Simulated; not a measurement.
In doubt: masses and optical values from hybrid runs of this build are listed as unsure (in some of the runs), which bears on the screening that GW takes from such a start.

The crystal is Mg2Si (Fm-3m).

```
Mg Si
1.0
     0.00000    3.17500    3.17500
     3.17500    0.00000    3.17500
     3.17500    3.17500    0.00000
Mg Si
2 1
Direct
  0.25000 0.25000 0.25000
  0.75000 0.75000 0.75000
  0.00000 0.00000 0.00000
```

The cell and positions come from the Crystallography Open Database and are kept as given unless a step says otherwise.

Gaps computed with an electronic-structure code without a self-energy: HSE06 0.57 eV, PBE0 1.21 eV and LDA 0.16 eV.

Question: Estimate the G0W0@HSE06 gap with 4×4×4 mesh, 191 empty bands, screening to 120 eV, PAW set soft_1 files.

About 0.68 eV: on its mesh the run moves the gap from 0.57 eV by +0.11 eV. Among the scalar-relativistic levels given, HSE06 is nearest (−0.11 eV). Bands and cutoff are finite, so the gap is not at the basis limit. The miss can reach some tenths of an eV and take either sign; the mesh is an error of its own. The 4×4×4 mesh is coarse for this cell (its supercell is 18 Å along the shortest edge). The RPA ε∞ on it, from the HSE06 start, is 18.11; such meshes misread the long-range screening, most where the gap is narrow.

Wall times in the study that this comes from, which may hold more runs than are used here (Mg2Si, 3 atoms, cutoff 420 eV), all on 1 × NVIDIA H100 80GB HBM3 (shared by up to 6 runs) with 3 threads of AMD EPYC 7R13 (Zen 3), shared host:

| run | level | k-mesh | empty bands | screening cutoff | frequencies | wall time |
| --- | --- | --- | --- | --- | --- | --- |
| SCF and bands | HSE06 | 4×4×4 | – | – | – | 12 s |
| G0W0 | HSE06 | 4×4×4 | 191 | 120 eV | contour deformation | 21 s |
| SCF and bands | PBE0 | 4×4×4 | – | – | – | 13 s |
| SCF and bands | LDA | 6×6×6 | – | – | – | 10 s |

[Paths, hosts, dates, memory and timing lines, banners, echoed tables and standing remarks are left out of the program output.]

[Logs are printed without paths, hosts, clocks, repeated set-up lines and the standing remarks that a program may print on its own settings, such as how far it seeks lower states.]

[Runs of the session that timed out or met a known fault of the program may be left out.]

[Cells called generated may have been cut or substituted from an entry of the Crystallography Open Database or the Materials Project.]

[Hosts, paths, dates, database ids (printed as entryN), source tags and the programs' standing remarks are cut or masked in the printed files.]
